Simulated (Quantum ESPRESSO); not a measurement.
# Bands by layer and vacuum level of monolayer T-CdBr2, strain +2 %, part 3 of 3

Wanted: the bands by layer, the work function or ionisation potential, and valence spectra of monolayer T-CdBr2, strain +2 %. Spin–orbit coupling is left out of the bands unless a step names it.

Quantum ESPRESSO 7.5; DFT, PBEsol, plane waves, ultrasoft GBRV pseudopotentials, scalar-relativistic.

So far, gap on the k-mesh (eV): step 2 (relaxing the atoms) 3.28.

### 5. Bands by layer

The bands are solved at chosen points on the fixed potential, and their plane-wave coefficients give each state's share by layer.

File bands.in:

```
&control
  calculation = 'bands'
  prefix = 'pes'
  outdir = './tmp'
  pseudo_dir = './pp'
  verbosity = 'high'
/
&system
  ibrav = 0
  nat = 3
  ntyp = 2
  ecutwfc = 40.0
  ecutrho = 200.0
  occupations = 'smearing'
  nbnd = 21
  smearing = 'fd'
  degauss = 0.00147
/
&electrons
  conv_thr = 1.8e-08
  mixing_beta = 0.3
  electron_maxstep = 120
  mixing_mode = 'local-TF'
  diago_full_acc = .true.
/
ATOMIC_SPECIES
Br 79.9040 br_pbesol_v1.4.uspp.F.UPF
Cd 112.4140 cd_pbesol_v1.uspp.F.UPF
CELL_PARAMETERS angstrom
 4.029000220 0.000000000 0.000000000
 -2.014500110 3.489214910 0.000000000
 0.000000000 0.000000000 18.111669420
ATOMIC_POSITIONS crystal
Br 0.333333330 0.666666670 0.584092380
Cd 0.666666670 0.333333330 0.500000000
Br 0.000000000 0.000000000 0.415907620
K_POINTS crystal
48
 0.33333333 0.33333333 0.00000000 1
 0.31666667 0.31666667 0.00000000 1
 0.30000000 0.30000000 0.00000000 1
 0.28333333 0.28333333 0.00000000 1
 0.26666667 0.26666667 0.00000000 1
 0.25000000 0.25000000 0.00000000 1
 ! [... 40 more points ...]
 0.36666667 0.26666667 0.00000000 1
 0.35000000 0.30000000 0.00000000 1
```

Run with:

```bash
$ OMP_NUM_THREADS=1 mpirun -n 4 pw.x -nk 4 -in bands.in > bands.out
```

What it wrote:

```text
[banner, memory and clock lines left out]
Program PWSCF v.7.5 starts

          URL

     Atomic positions and unit cell read from directory:
     ./tmp/pes.save/

     Message from routine setup:
     using ibrav=0 with symmetry is DISCOURAGED, use correct ibrav instead

     G-vector sticks info

     bravais-lattice index     =            0
     lattice parameter (alat)  =       7.6137  a.u.
     unit-cell volume          =    1718.2252 (a.u.)^3
     number of atoms/cell      =            3
     number of atomic types    =            2
     number of electrons       =        26.00
     number of Kohn-Sham states=           21
     kinetic-energy cutoff     =      40.0000  Ry
     charge density cutoff     =     200.0000  Ry
     Exchange-correlation= SLA  PW   PSX  PSC
                           (   1   4  10   8   0   0   0)

     celldm(1)=   7.613707  celldm(2)=   0.000000  celldm(3)=   0.000000
     celldm(4)=   0.000000  celldm(5)=   0.000000  celldm(6)=   0.000000

     crystal axes: (cart. coord. in units of alat)
               a(1) = (   1.000000   0.000000   0.000000 )
               a(2) = (  -0.500000   0.866025   0.000000 )
               a(3) = (   0.000000   0.000000   4.495326 )

     reciprocal axes: (cart. coord. in units 2 pi/alat)
               b(1) = (  1.000000  0.577351 -0.000000 )
               b(2) = (  0.000000  1.154701  0.000000 )
               b(3) = (  0.000000 -0.000000  0.222453 )

     PseudoPot. # 1 for Br read from file:
     ./pp/br_pbesol_v1.4.uspp.F.UPF
     Pseudo is Ultrasoft + core correction, Zval =  7.0
     Generated by new atomic code, or converted to UPF format
     Using radial grid of  879 points,  6 beta functions with:
                l(1) =   0
                l(2) =   0
                l(3) =   1
                l(4) =   1
                l(5) =   2
                l(6) =   2
     Q(r) pseudized with  8 coefficients,  rinner =    1.200   1.200   1.200
                                                       1.200   1.200

     PseudoPot. # 2 for Cd read from file:
     ./pp/cd_pbesol_v1.uspp.F.UPF
     Pseudo is Ultrasoft + core correction, Zval = 12.0
     Generated by new atomic code, or converted to UPF format
     Using radial grid of  889 points,  6 beta functions with:
                l(1) =   0
                l(2) =   0
                l(3) =   1
                l(4) =   1
                l(5) =   2
                l(6) =   2
     Q(r) pseudized with  6 coefficients,  rinner =    1.000   1.000   1.000
                                                       1.000   1.000

     atomic species   valence    mass     pseudopotential
     Br                7.00    79.90400     Br( 1.00)
     Cd               12.00   112.41400     Cd( 1.00)

     12 Sym. Ops., with inversion, found ( 6 have fractional translation)

                                    s                        frac. trans.

      isym =  1     identity

 cryst.   s( 1) = (     1          0          0      )
                  (     0          1          0      )
                  (     0          0          1      )

 cart.    s( 1) = (  1.0000000  0.0000000  0.0000000 )
                  (  0.0000000  1.0000000  0.0000000 )
                  (  0.0000000  0.0000000  1.0000000 )

      isym =  2     180 deg rotation - cart. axis [1,0,0]

 cryst.   s( 2) = (     1          0          0      )    f =( -0.3333333 )
                  (    -1         -1          0      )       (  0.3333333 )
                  (     0          0         -1      )       (  0.0000000 )

 cart.    s( 2) = (  1.0000000  0.0000000  0.0000000 )    f =( -0.5000000 )
                  (  0.0000000 -1.0000000  0.0000000 )       (  0.2886750 )
                  (  0.0000000  0.0000000 -1.0000000 )       (  0.0000000 )

      isym =  3     120 deg rotation - cryst. axis [0,0,1]

 cryst.   s( 3) = (     0          1          0      )
                  (    -1         -1          0      )
                  (     0          0          1      )

 cart.    s( 3) = ( -0.5000000 -0.8660258  0.0000000 )
                  (  0.8660250 -0.5000000  0.0000000 )
                  (  0.0000000  0.0000000  1.0000000 )

      isym =  4     120 deg rotation - cryst. axis [0,0,-1]

 cryst.   s( 4) = (    -1         -1          0      )
                  (     1          0          0      )
                  (     0          0          1      )

 cart.    s( 4) = ( -0.5000000  0.8660258  0.0000000 )
[...]
isym =  5     180 deg rotation - cryst. axis [0,1,0]

 cryst.   s( 5) = (    -1         -1          0      )    f =( -0.3333333 )
                  (     0          1          0      )       (  0.3333333 )
                  (     0          0         -1      )       (  0.0000000 )

 cart.    s( 5) = ( -0.5000000 -0.8660258  0.0000000 )    f =( -0.5000000 )
                  ( -0.8660250  0.5000000  0.0000000 )       (  0.2886750 )
                  (  0.0000000  0.0000000 -1.0000000 )       (  0.0000000 )

      isym =  6     180 deg rotation - cryst. axis [1,1,0]

 cryst.   s( 6) = (     0          1          0      )    f =( -0.3333333 )
                  (     1          0          0      )       (  0.3333333 )
                  (     0          0         -1      )       (  0.0000000 )

 cart.    s( 6) = ( -0.5000000  0.8660258  0.0000000 )    f =( -0.5000000 )
[...]
number of k points=    48  Fermi-Dirac smearing, width (Ry)=  0.0015
                       cart. coord. in units 2pi/alat
        k(    1) = (   0.3333333   0.5773505   0.0000000), wk =   0.0416667
        k(    2) = (   0.3166667   0.5484830   0.0000000), wk =   0.0416667
        k(    3) = (   0.3000000   0.5196155   0.0000000), wk =   0.0416667
        k(    4) = (   0.2833333   0.4907480   0.0000000), wk =   0.0416667
        k(    5) = (   0.2666667   0.4618804   0.0000000), wk =   0.0416667
        k(    6) = (   0.2500000   0.4330129   0.0000000), wk =   0.0416667
        k(    7) = (   0.2333333   0.4041454   0.0000000), wk =   0.0416667
        k(    8) = (   0.2166667   0.3752779   0.0000000), wk =   0.0416667
        k(    9) = (   0.2000000   0.3464103   0.0000000), wk =   0.0416667
        k(   10) = (   0.1833333   0.3175428   0.0000000), wk =   0.0416667
[...]
cryst. coord.
[...]
k(   44) = (   0.4166667   0.1666667   0.0000000), wk =   0.0416667
        k(   45) = (   0.4000000   0.2000000   0.0000000), wk =   0.0416667
        k(   46) = (   0.3833333   0.2333333   0.0000000), wk =   0.0416667
        k(   47) = (   0.3666667   0.2666667   0.0000000), wk =   0.0416667
        k(   48) = (   0.3500000   0.3000000   0.0000000), wk =   0.0416667

     Dense  grid:    82103 G-vectors     FFT dimensions: (  36,  36, 160)

     Smooth grid:    58793 G-vectors     FFT dimensions: (  36,  36, 144)

     Dynamical RAM for                 wfc:       2.35 MB

     Dynamical RAM for     wfc (w. buffer):       2.35 MB

     Dynamical RAM for           str. fact:       2.51 MB

     Dynamical RAM for           local pot:       0.00 MB

     Dynamical RAM for          nlocal pot:       6.05 MB

     Dynamical RAM for                qrad:       2.27 MB

     Dynamical RAM for          rho,v,vnew:       8.50 MB

     Dynamical RAM for           G-vectors:       5.15 MB

     Dynamical RAM for          h,s,v(r/c):       0.08 MB

     Dynamical RAM for          <psi|beta>:       0.02 MB

     Dynamical RAM for                 psi:       4.70 MB

     Dynamical RAM for                hpsi:       4.70 MB

     Dynamical RAM for                spsi:       4.70 MB

     Dynamical RAM for      wfcinit/wfcrot:       4.71 MB

     Dynamical RAM for           addusdens:      59.82 MB

     The potential is recalculated from file :
     ./tmp/pes.save/charge-density

     negative rho (up, down):  2.137E-02 0.000E+00
     Starting wfcs are   17 randomized atomic wfcs +    4 random wfcs

     Band Structure Calculation
     Davidson diagonalization with overlap

     Computing kpt #:     1  of    12 on this pool

     Computing kpt #:     2  of    12 on this pool

     Computing kpt #:     3  of    12 on this pool

     Computing kpt #:     4  of    12 on this pool

     Computing kpt #:     5  of    12 on this pool

     Computing kpt #:     6  of    12 on this pool

     Computing kpt #:     7  of    12 on this pool

     Computing kpt #:     8  of    12 on this pool

     Computing kpt #:     9  of    12 on this pool

     Computing kpt #:    10  of    12 on this pool

     Computing kpt #:    11  of    12 on this pool

     Computing kpt #:    12  of    12 on this pool

     ethr =  6.92E-11,  avg # of iterations = 89.8

     End of band structure calculation

          k = 0.3333 0.5774 0.0000 (  7314 PWs)   bands (ev):

   -16.8077 -16.8077 -10.2881 -10.2881 -10.1711 -10.1711 -10.1450  -7.1287
    -5.8580  -5.8580  -5.4860  -4.0191  -4.0191   0.8186   3.9576   3.9576
     5.2740   5.5565   5.9803   5.9803   6.3442

          k = 0.3167 0.5485 0.0000 (  7310 PWs)   bands (ev):

   -16.8137 -16.8040 -10.3044 -10.2765 -10.1749 -10.1696 -10.1404  -7.1290
    -5.8721  -5.8573  -5.4484  -4.0589  -3.9786   0.8122   3.9402   3.9527
     5.2490   5.5334   5.9595   5.9668   6.3588

          k = 0.3000 0.5196 0.0000 (  7318 PWs)   bands (ev):

   -16.8241 -16.8010 -10.3231 -10.2704 -10.1757 -10.1736 -10.1312  -7.1281
    -5.9133  -5.8322  -5.3592  -4.0989  -3.9380   0.7973   3.9098   3.9209
     5.1809   5.4700   5.9219   5.9255   6.3353

          k = 0.2833 0.4907 0.0000 (  7310 PWs)   bands (ev):

   -16.8393 -16.7987 -10.3420 -10.2692 -10.1794 -10.1752 -10.1228  -7.1232
    -5.9487  -5.7868  -5.2480  -4.1360  -3.9014   0.7797   3.8458   3.8893
     5.0884   5.3664   5.8684   5.8716   6.2160

          k = 0.2667 0.4619 0.0000 (  7328 PWs)   bands (ev):

   -16.8594 -16.7974 -10.3597 -10.2712 -10.1862 -10.1759 -10.1174  -7.1116
    -5.9634  -5.7259  -5.1283  -4.1667  -3.8717   0.7635   3.7734   3.8368
     4.9878   5.2299   5.7697   5.8156   6.0242

          k = 0.2500 0.4330 0.0000 (  7330 PWs)   bands (ev):

[...]
4.8843   5.0763   5.6347   5.7166   5.8119

          k = 0.2333 0.4041 0.0000 (  7322 PWs)   bands (ev):

[...]
4.7707   4.9152   5.4935   5.5811   5.6092

          k = 0.2167 0.3753 0.0000 (  7332 PWs)   bands (ev):

[...]
4.6327   4.7471   5.3869   5.4251   5.4516

          k = 0.2000 0.3464 0.0000 (  7344 PWs)   bands (ev):

[...]
4.4653   4.5722   5.2620   5.3412   5.3431

          k = 0.1833 0.3175 0.0000 (  7364 PWs)   bands (ev):

[...]
4.2817   4.3947   5.1235   5.2490   5.3557

[...]
k = 0.4167 0.4330 0.0000 (  7324 PWs)   bands (ev):

[...]
4.8667   4.9315   5.9042   5.9691   6.4207

          k = 0.4000 0.4619 0.0000 (  7330 PWs)   bands (ev):

[...]
4.9710   5.0905   5.8999   5.9676   6.4657

          k = 0.3833 0.4907 0.0000 (  7336 PWs)   bands (ev):

[...]
-6.0606  -5.6992  -5.2626  -4.0874  -3.9226   0.7229   3.6233   4.1001
     5.0812   5.2641   5.9007   5.9588   6.4946

          k = 0.3667 0.5196 0.0000 (  7314 PWs)   bands (ev):

   -16.8163 -16.8066 -10.3238 -10.2749 -10.1867 -10.1542 -10.1314  -7.1337
    -5.9749  -5.7778  -5.3630  -4.0796  -3.9492   0.7794   3.7952   4.0287
     5.1806   5.4220   5.9221   5.9535   6.4609

          k = 0.3500 0.5485 0.0000 (  7320 PWs)   bands (ev):

   -16.8119 -16.8056 -10.3045 -10.2771 -10.1791 -10.1640 -10.1409  -7.1298
    -5.8987  -5.8316  -5.4489  -4.0547  -3.9818   0.8099   3.9080   3.9838
     5.2494   5.5254   5.9621   5.9644   6.3811

     XML data file, pseudopotentials, collected wavefunctions

                                        0.00s GPU  (    1108 calls)
```

It took 3 min on 4 MPI ranks of Intel Xeon at 2.50GHz (Skylake/Cascade Lake), shared host.

A(k,E), total over k along the path and E. Zero: valence-band maximum.

Ten even steps from '0' (0.0 eV⁻¹) to '9' (5.4 eV⁻¹), each cell a mean:
```
122222222000000012322000012221
000000001220001210001223210000
000000000012221000000000000000
000000000000000000000000000000
000000000000000000000000000000
000000000000000000000000000000
000000000000000000000000000000
000000000000000000000000000000
000000000123432221111111100000
555445667768886544455555556555
001123333775457776310000000000
002321255100000132356555543100
332334410000000002310000123443
655331000000000000022100001355
000000011222222211000123322000
222223221100000112222222222222
000000000000000000000011111000
000000000000000000000000000000
000000000000000000000000000000
000000000000000000000000000000
000000000000000000000000000000
999988776655555667788899999999
```
Columns: k along the path (Å⁻¹) from 0 to 2.46; rows upwards: E (eV) from -6.50 to 4.45.

A(k,E), top over k along the path and E. Zero: valence-band maximum.

Ten even steps from '0' (0.00 eV⁻¹) to '9' (1.57 eV⁻¹), each cell a mean:
```
111221221000000012221000012211
000000000210001210000122210000
000000000002221000000000000000
000000000000000000000000000000
000000000000000000000000000000
000000000000000000000000000000
000000000000000000000000000000
000000000000000000000000000000
000000000124543222211111100000
665556678889998654555566666666
011124444886568887410000000000
002331256100000132466665543200
443234410000000002310000133444
555331000000000000022100001355
000000001112222110000123322000
222222211000000011222211111222
000000000000000000000001110000
000000000000000000000000000000
000000000000000000000000000000
000000000000000000000000000000
000000000000000000000000000000
000000000000000000000000000000
```
Columns: k along the path (Å⁻¹) from 0 to 2.46; rows upwards: E (eV) from -6.50 to 4.45.

A(k,E), middle over k along the path and E. Zero: valence-band maximum.

Values in eV⁻¹, 12 rows by 16 columns, each cell a mean:
```
0.16 0.21 0.22 0.22 0.21 0.12 0.02 0.05 0.19 0.23 0.25 0.26 0.26 0.25 0.25 0.17
0.01 0.01 0.01 0.01 0.01 0.09 0.18 0.15 0.02 0.01 0.01 0.02 0.02 0.02 0.01 0.01
0.00 0.00 0.00 0.00 0.00 0.01 0.01 0.01 0.00 0.00 0.00 0.01 0.01 0.01 0.00 0.00
0.00 0.00 0.00 0.00 0.01 0.01 0.01 0.01 0.01 0.01 0.01 0.01 0.01 0.01 0.01 0.00
0.02 0.03 0.04 0.03 0.03 0.05 0.09 0.07 0.04 0.04 0.04 0.04 0.05 0.04 0.03 0.02
0.17 0.15 0.14 0.17 0.19 0.25 0.20 0.22 0.23 0.20 0.14 0.13 0.13 0.13 0.15 0.17
0.07 0.13 0.20 0.21 0.15 0.02 0.01 0.02 0.07 0.14 0.17 0.19 0.21 0.22 0.17 0.07
0.30 0.23 0.12 0.04 0.04 0.05 0.06 0.06 0.04 0.04 0.13 0.13 0.13 0.13 0.19 0.30
0.21 0.21 0.21 0.21 0.21 0.19 0.19 0.19 0.20 0.22 0.21 0.21 0.21 0.21 0.21 0.21
0.03 0.03 0.03 0.02 0.02 0.02 0.01 0.01 0.02 0.02 0.02 0.03 0.03 0.03 0.03 0.03
0.05 0.05 0.05 0.05 0.05 0.04 0.03 0.03 0.04 0.05 0.05 0.05 0.05 0.05 0.05 0.05
2.04 1.91 1.68 1.45 1.33 1.20 1.15 1.16 1.29 1.41 1.60 1.74 1.84 1.84 1.88 2.03
```
Columns: k along the path (Å⁻¹) from 0 to 2.46; rows upwards: E (eV) from -6.50 to 4.45.

Peaks of A(k,E) at the labelled points: for each region the eleven nearest the zero at most, each over 6 % of that point's highest, and the highest may be left out; weight and spread sum the levels within three half widths or 0.3 eV, so near peaks share levels. Peaks of the spectral function, the first 40 of 49 rows:

| point | weight on | E (eV) | A (1/eV) | weight near the peak | rms spread of levels (eV) |
| --- | --- | --- | --- | --- | --- |
| K | total | -3.44 | 4.01 | 1 | 0 |
| K | total | -2.18 | 8.149 | 2 | 0 |
| K | total | -1.8 | 4.352 | 1 | 0 |
| K | total | -0.34 | 7.982 | 2 | 0 |
| K | total | 4.5 | 3.984 | 1 | 0 |
| K | top | -3.44 | 0.925 | 0.231 | 0 |
| K | top | -2.18 | 2.288 | 0.559 | 0 |
| K | top | -1.8 | 1.513 | 0.354 | 0 |
| K | top | -0.34 | 2.513 | 0.63 | 0 |
| K | top | 4.5 | 0.932 | 0.234 | 0 |
| K | middle | -3.44 | 0.805 | 0.2 | 0 |
| K | middle | -2.18 | 1.272 | 0.317 | 0 |
| K | middle | -0.34 | 0.71 | 0.177 | 0 |
| K | middle | 4.5 | 1.103 | 0.277 | 0 |
| Γ | total | -2.94 | 3.992 | 1 | 0 |
| Γ | total | -0.62 | 5.643 | 3 | 0.08 |
| Γ | total | -0.46 | 8.94 | 3 | 0.08 |
| Γ | total | 0 | 8.233 | 2 | 0 |
| Γ | total | 3.28 | 3.988 | 1 | 0 |
| Γ | top | -2.94 | 0.939 | 0.235 | 0 |
| Γ | top | -0.46 | 3.081 | 0.984 | 0.077 |
| Γ | top | 0 | 2.948 | 0.718 | 0 |
| Γ | top | 3.28 | 0.872 | 0.218 | 0 |
| Γ | middle | -2.94 | 0.914 | 0.229 | 0 |
| Γ | middle | -0.62 | 0.446 | 0.17 | 0.084 |
| Γ | middle | -0.46 | 0.38 | 0.17 | 0.084 |
| Γ | middle | 0 | 0.424 | 0.103 | 0 |
| Γ | middle | 3.28 | 0.763 | 0.192 | 0 |
| M | total | -6.4 | 9.288 | 4 | 0.121 |
| M | total | -3.52 | 4.019 | 1 | 0 |
| M | total | -2.72 | 4.058 | 1 | 0 |
| M | total | -1.4 | 5.526 | 2 | 0.056 |
| M | total | -1.32 | 5.535 | 2 | 0.056 |
| M | total | -0.2 | 5.154 | 2 | 0.066 |
| M | total | -0.1 | 5.153 | 2 | 0.066 |
| M | total | 3.82 | 3.986 | 1 | 0 |
| M | top | -3.52 | 0.956 | 0.238 | 0 |
| M | top | -2.72 | 1.201 | 0.297 | 0 |
| M | top | -1.4 | 1.692 | 0.608 | 0.056 |
| M | top | -1.32 | 1.669 | 0.608 | 0.056 |

States with weight above 0.08 nearest the zero at K of the zone, within the window kept, -6.8 to 4.5 eV (levels that the program groups as degenerate share a row):

| E (eV) | weight, total | weight, top | weight, middle |
| --- | --- | --- | --- |
| -6.60 | 2.00 | 0.08 | 1.01 |
| -6.48 | 2.00 | 0.05 | 1.69 |
| -6.46 | 1.00 | 0.03 | 0.46 |
| -3.44 | 1.00 | 0.23 | 0.20 |
| -2.17 | 2.00 | 0.56 | 0.32 |
| -1.80 | 1.00 | 0.35 | 0.02 |
| -0.33 | 2.00 | 0.63 | 0.18 |
| 4.50 | 1.00 | 0.23 | 0.28 |

States with weight above 0.08 nearest the zero at Γ of the zone, within the window kept, -6.8 to 4.5 eV (levels that the program groups as degenerate share a row):

| E (eV) | weight, total | weight, top | weight, middle |
| --- | --- | --- | --- |
| -6.65 | 1.00 | 0.04 | 0.51 |
| -6.49 | 2.00 | 0.02 | 1.31 |
| -2.94 | 1.00 | 0.23 | 0.23 |
| -0.62 | 1.00 | 0.28 | 0.10 |
| -0.45 | 2.00 | 0.70 | 0.07 |
| 0.00 | 2.00 | 0.72 | 0.10 |
| 3.28 | 1.00 | 0.22 | 0.19 |

States with weight above 0.08 nearest the zero at M of the zone, within the window kept, -6.8 to 4.5 eV (levels that the program groups as degenerate share a row):

| E (eV) | weight, total | weight, top | weight, middle |
| --- | --- | --- | --- |
| -6.51 | 1.00 | 0.05 | 0.45 |
| -6.40 | 1.00 | 0.00 | 0.83 |
| -6.36 | 1.00 | 0.04 | 0.60 |
| -3.51 | 1.00 | 0.24 | 0.20 |
| -2.72 | 1.00 | 0.30 | 0.12 |
| -1.41 | 1.00 | 0.31 | 0.09 |
| -1.30 | 1.00 | 0.30 | 0.13 |
| -0.21 | 1.00 | 0.28 | 0.11 |
| -0.08 | 1.00 | 0.38 | 0.03 |
| 3.83 | 1.00 | 0.22 | 0.27 |

### 6. Results

```yaml
ionisation_potential: 7.27 eV
electron_affinity_kohn_sham: 3.99 eV
```

**Reading.** The valence top of monolayer T-CdBr2, strain +2 % lies 7.27 eV below the vacuum and the lowest empty level 3.99 eV. The gap on the path is direct at Γ. The strain counts from the parent's lattice, not from this functional's own. Spin–orbit coupling is left out, which matters for the heavy atoms here. The affinity uses the Kohn–Sham gap, which is too small, so the true affinity is lower and the true ionisation potential usually higher.

[Logs are printed without paths, hosts, clocks, repeated set-up lines and the standing remarks that a program may print on its own settings, such as how far it seeks lower states.]

[Hosts, paths, dates, database ids (printed as entryN), source tags and the programs' standing remarks are cut or masked in the printed files.]

[Maps of the electrostatic potential energy from the unnamed code leave out the sawtooth potential of an applied field or a dipole correction, so their vacuum need not be flat; work functions include it.]
